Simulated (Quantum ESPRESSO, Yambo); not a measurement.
# Excitons of AgCl (Fm-3m) on ever denser meshes, part 2 of 4

How far does the k mesh set the exciton binding of AgCl (Fm-3m)?

Quantum ESPRESSO 7.5 and Yambo 5.3.0; PBE and many-body steps on it, plane waves. Known limits of the many-body steps: not at the basis limit; d shell near the gap, gap tends to lie low; no spin-orbit coupling in some runs; coarse k mesh; bindings not settled in the k mesh.

So far. Step 4 (Screening and self-energy, 4×4×4 mesh, 112 bands …): The gap on the mesh goes from 0.92 eV to 2.15 eV, a correction of +1.23 eV. Step 5 (Empty states on the mesh, 4×4×4 mesh, 46 bands): On this mesh the gap is 0.880 eV.

## Step 7: Excitons

Optical absorption needs the electron-hole interaction, solved here in a basis of vertical transitions on the mesh.

This step: Bethe-Salpeter equation on PBE with a scissors shift with spin-orbit coupling, plane waves, norm-conserving pseudopotentials.

Input file bse3.in:

```
optics
bss
bse
em1s
dipoles
rim_cut
RandQpts= 1000000
RandGvec= 1 RL
Chimod= "HARTREE"
BSKmod= "SEX"
BSEmod= "resonant"
BSSmod= "d"
BSENGexx= 20 Ry
BSENGBlk= 4 Ry
% BSEQptR
 1 | 1 |
%
% BSEBands
 23 | 28 |
%
% BEnRange
 0 | 7 | eV
%
% BDmRange
 0.1 | 0.1 | eV
%
BEnSteps= 141
% BLongDir
 1 | 0 | 0 |
%
% BndsRnXs
 9 | 46 |
%
NGsBlkXs= 4 Ry
% LongDrXs
 1 | 1 | 1 |
%
% KfnQP_E
 1.45 | 1.0 | 1.0 |
%
WRbsWF
FFTGvecs= 33 Ry
```

Started as:

```bash
> OMP_NUM_THREADS=2 mpirun -n 2 yambo -F bse3.in -J bse3 -C bse3 > bse3.log
```

The log of the run:

```text
 Yambo, version 5.3.0

 [02] CORE Variables Setup
 =========================

  [... cell, symmetries and grids as in the set-up ...]

  [02.05] Energies & Occupations
  ==============================

  [X] === General ===
  [X] Electronic Temperature                        :  0.000000  0.000000 [eV K]
  [X] Bosonic    Temperature                        :  0.000000  0.000000 [eV K]
  [X] Finite Temperature mode                       : no
  [X] El. density                                   :  0.59315E+24 [cm-3]
  [X] Fermi Level                                   :  7.729442 [eV]

  [X] === Gaps and Widths ===
  [X] Conduction Band Min                           :  0.879922 [eV]
  [X] Valence Band Max                              :  0.000000 [eV]
  [X] Filled Bands                                  :  26
  [X] Empty Bands                                   :   27   46
  [X] Direct Gap                                    :  3.020677 [eV]
  [X] Direct Gap localized at k                     :  1
  [X] Indirect Gap                                  :  0.879922 [eV]
  [X] Indirect Gap between kpts                     :  3  1
  [X] Last valence band width                       :  2.140755 [eV]
  [X] 1st conduction band width                     :  3.962845 [eV]

 [03] Transferred momenta grid and indexing
 ==========================================

 [BZ sampling] Q-grid is User defined and/or read from the database

 IBZ Q-points                                      :   8
 BZ  Q-points                                      :   64

 K/Q-points units:
 rlu = crystal or reduced units; cc = cartesian coordinates; iku = interal k-units

 Q [1]          [rlu]:  0.000000  0.000000  0.000000
 Q [2]          [rlu]: -0.30674E-16 -0.30674E-16  0.25000
 Q [3]          [rlu]:  0.61348E-16  0.61348E-16 -0.50000
 Q [4]          [rlu]:  0.86352E-17  0.25000      0.25000
 Q [5]          [rlu]:  0.16743E-16  0.25000      0.50000
 Q [6]          [rlu]:  0.61348E-16  0.25000     -0.25000
 Q [7]          [rlu]: -0.17270E-16 -0.50000     -0.50000
 Q [8]          [rlu]:  0.250000 -0.500000 -0.250000

  [03.01] X + BSE indexes
  =======================

   [03.01.01] Sigma indexes
   ========================

 [04] Coloumb potential Random Integration (RIM)
 ===============================================

  [04.01] RIM initialization
  ==========================

  * Diagonal components only detected *

  8 x (sBL volume)        :  0.104821 [a.u.]
  sBZ random points       :  1000000
  Points outside the sBZ  :   7987327
  RL volume               :  0.838566 [a.u.]
  Integrated volume       :  0.839896 [a.u.]

  [04.02] RIM integrals
  =====================

  Gamma point sphere radius             :  0.085526 [a.u.]
  Points outside the sphere             :   799513
  [Int_sBZ(q=0) 1/q^2]*(Vol_sBZ)^(-1/3) =:  7.764325
                                 should be <:  7.795600

  Summary of Coulomb integrals for non-metallic bands |Q|[au] RIM/Bare

  Q [1] 0.100000E-4 0.995988 * Q [2] 0.257233 1.066317
  Q [4] 0.297027 1.064767 * Q [6] 0.420059 1.027506
  Q [5] 0.492563 1.020475 * Q [3] 0.514466 1.018268
  Q [7] 0.594054 1.014976 * Q [8] 0.664172 1.011959

 [05] External/Internal QP corrections
 =====================================

 [QP_apply] Action to be applied: USER defined scissor

  [05.01]  QP corrections report
  ==============================

  [K+QP] === General ===
  [K+QP] Electronic Temperature                     :  0.000000  0.000000 [eV K]
  [K+QP] Bosonic    Temperature                     :  0.000000  0.000000 [eV K]
  [K+QP] Finite Temperature mode                    : no
  [K+QP] El. density                                :  0.59315E+24 [cm-3]
  [K+QP] Fermi Level                                :  0.000000 [eV]

  [K+QP] === Gaps and Widths ===
  [K+QP] Conduction Band Min                        :  2.329922 [eV]
  [K+QP] Valence Band Max                           :  0.000000 [eV]
  [K+QP] Filled Bands                               :  26
[...]

 [11] Game Over & Game summary
```

On 2 MPI ranks of Arm Neoverse V1, shared host.

This step gave:

- transitions in the window: 512
- direct gap of the transition levels: 4.471 eV
- lowest state: 3.855 eV
- first strong exciton (over a fiftieth of the strongest listed): 4.469 eV
- binding of the lowest state below the direct gap: 0.6155 eV
- Coulomb term of one mesh cell: 0.5829 eV

The binding is 1.1 times the screened Coulomb term of one mesh cell (0.58 eV), so it is not shown settled.

The lowest state lies at 3.855 eV, 0.615 eV under the direct gap.

Lines within 3 meV are set at the lowest of them, and the highest group, which the list may cut short, is left out. Exciton lines, with heights relative to the strongest:

| position (eV) | lines merged | strength, relative |
| --- | --- | --- |
| 3.855 | 3 | 0.0 |
| 3.865 | 3 | 0.0 |
| 3.913 | 2 | 0.0 |
| 4.305 | 3 | 0.0 |
| 4.309 | 3 | 0.0 |
| 4.419 | 2 | 0.0 |
| 4.464 | 1 | 0.0 |
| 4.469 | 3 | 100 |

The ε₂ has structure finer than the step of the table below, so its rows give means over 0.25 eV, whole bins alone (the curve runs from 0 to 7 eV). Peaks (eV: height): BSE 4.500: 16.0, 5.750: 14.3; no electron-hole interaction 5.100: 11.9, 5.750: 4.92, 6.350: 16.5.

Field along x; broadening 0.1 eV; transition window only. Limits: finite bands, cutoff and mesh; d shell near the gap, gap tends to lie low; coarse k mesh; exciton not shown settled in the k mesh. ε₂ against photon energy; means over each step:

| photon energy (eV) | BSE | no electron-hole interaction |
| --- | --- | --- |
| 0.25 | 0.0161 | 0.0121 |
| 0.50 | 0.0179 | 0.0133 |
| 0.75 | 0.0201 | 0.0147 |
| 1.00 | 0.0228 | 0.0163 |
| 1.25 | 0.0260 | 0.0182 |
| 1.50 | 0.0300 | 0.0205 |
| 1.75 | 0.0350 | 0.0232 |
| 2.00 | 0.0415 | 0.0265 |
| 2.25 | 0.0499 | 0.0307 |
| 2.50 | 0.0614 | 0.0359 |
| 2.75 | 0.0776 | 0.0426 |
| 3.00 | 0.102 | 0.0516 |
| 3.25 | 0.140 | 0.0638 |
| 3.50 | 0.207 | 0.0814 |
| 3.75 | 0.346 | 0.108 |
| 4.00 | 0.725 | 0.153 |
| 4.25 | 2.71 | 0.236 |
| 4.50 | 11.6 | 0.435 |
| 4.75 | 3.54 | 1.19 |
| 5.00 | 1.83 | 6.85 |
| 5.25 | 3.59 | 5.06 |
| 5.50 | 3.85 | 1.94 |
| 5.75 | 10.8 | 3.88 |
| 6.00 | 3.68 | 2.83 |
| 6.25 | 0.869 | 11.4 |
| 6.50 | 0.386 | 8.08 |
| 6.75 | 0.233 | 1.45 |

## Step 8: Empty states on the mesh, 6×6×6 mesh, 46 bands

This step: Quantum ESPRESSO 7.5; DFT, PBE with spin-orbit coupling, plane waves, norm-conserving pseudopotentials.

Input file pw.in:

```
&control
  calculation = 'nscf'
  prefix = 'x'
  outdir = 'o'
  pseudo_dir = 'pseudo'
/
&system
  ibrav = 0
  nat = 2
  ntyp = 2
  ecutwfc = 74.0
  nbnd = 46
  force_symmorphic = .true.
  noncolin = .true.
  lspinorb = .true.
/
&electrons
  conv_thr = 1e-9
  electron_maxstep = 80
  diago_full_acc = .true.
  diago_thr_init = 5e-6
/
ATOMIC_SPECIES
  Ag 107.87 Ag.upf
  Cl 35.45 Cl.upf
CELL_PARAMETERS angstrom
  0.0000000000 2.7985000000 2.7985000000
  2.7985000000 0.0000000000 2.7985000000
  2.7985000000 2.7985000000 -0.0000000000
ATOMIC_POSITIONS crystal
  Ag 0.0000000000 0.0000000000 0.0000000000
  Cl 0.5000000000 0.5000000000 0.5000000000
K_POINTS automatic
  6 6 6 0 0 0
```

Started as:

```bash
> OMP_NUM_THREADS=1 mpirun -n 4 pw.x -nk 4 -in pw.in > pw.out
```

The log of the run:

```text
[banner, memory and clock lines left out]
Program PWSCF v.7.5 starts

     Atomic positions and unit cell read from directory:
     o/x.save/

     Message from routine setup:
     using ibrav=0 with symmetry is DISCOURAGED, use correct ibrav instead

     G-vector sticks info

     bravais-lattice index     =            0
     lattice parameter (alat)  =       7.4789  a.u.
     unit-cell volume          =     295.8030 (a.u.)^3
     number of atoms/cell      =            2
     number of atomic types    =            2
     number of electrons       =        26.00
[...]
k = 0.1179 0.1179-0.1179 (  3182 PWs)   bands (ev):

[...]
22.5883  22.5883  23.9563  23.9563  24.1867  24.1867

          k = 0.2357 0.2357-0.2357 (  3173 PWs)   bands (ev):

[...]
7.3663   7.3663  11.3682  11.3682  14.6581  14.6581  15.9370  15.9370
    16.1539  16.1539  20.2605  20.2605  20.2821  20.2821  20.3619  20.3619
    24.6648  24.6648  26.4538  26.4540  26.9701  26.9754

          k =-0.3536-0.3536 0.3536 (  3178 PWs)   bands (ev):

     [... further k-points ...]

     highest occupied, lowest unoccupied level (ev):     7.7294    8.6094

     XML data file, pseudopotentials, collected wavefunctions
```

Wall time 11 s (4 MPI ranks); peak memory 0.34 GiB.

Numbers from this step:

| Quantity | Value |
| --- | --- |
| gap | 0.8799 eV |
| k of the valence top | 0, 0, -0.5 |
| k of the conduction bottom | 0, 0, 0 |
| least direct gap | 3.021 eV |
| k points computed | 16 |
| lowest point of the top converged band, above the valence top | 13.40 eV |

On this mesh the gap is 0.880 eV.

## Step 9: Conversion and set-up

This step: Yambo 5.3.0; conversion and set-up on PBE with spin-orbit coupling, plane waves, norm-conserving pseudopotentials.

Started as:

```bash
> (cd o/x.save; p2y > p2y.log; mv SAVE ../..); yambo > setup.log
```

The log of the run:

```text
 Yambo, version 5.3.0

 [02] CORE Variables Setup
 =========================

  [02.01] Unit cells
  ==================

  Cell kind             :  FCC
  Atoms in the cell     :  Ag  Cl
  number of Ag atoms    :  1
  number of Cl atoms    :  1

  List of atomic masses
  Mass of Ag    :  107.8700
  Mass of Cl    :  35.45000

  List of atomic coordinates    : [cc]
  Ag1       :  0.000000  0.000000  0.000000  order 1
  Cl1       :  5.288399  5.288399  5.288399  order 2

  Alat factors          :  5.288399  5.288399  5.288399 [a.u.]
  Direct lattice volume :  295.8030 [a.u.]
[...]
Q [ 1]         [rlu]:  0.000000  0.000000  0.000000
 Q [ 2]         [rlu]:  0.75378E-17 -0.63400E-17  0.16667
 Q [ 3]         [rlu]:  0.15076E-16 -0.12680E-16  0.33333
[...]
Q [ 8]         [rlu]:  0.61348E-16  0.16667     -0.33333
 Q [ 9]         [rlu]: -0.10681E-16  0.16667     -0.16667
 Q [10]         [rlu]:  0.11514E-16  0.33333      0.33333
     [... 4 further rows ...]
 Q [15]         [rlu]:  0.166667  0.333333 -0.333333
 Q [16]         [rlu]:  0.166667 -0.500000 -0.333333

  [03.01] X indexes
  =================

   [03.01.01] Sigma indexes
   ========================

 [06] Game Over & Game summary
```

[end of part 2 of 4]

[Paths, hosts, dates, memory and timing lines, banners, echoed tables and standing remarks are left out of the program output.]

[Logs are printed without paths, hosts, clocks, repeated set-up lines and the standing remarks that a program may print on its own settings, such as how far it seeks lower states.]

[Runs of the session that timed out or met a known fault of the program may be left out.]

[Hosts, paths, dates, database ids (printed as entryN), source tags and the programs' standing remarks are cut or masked in the printed files.]
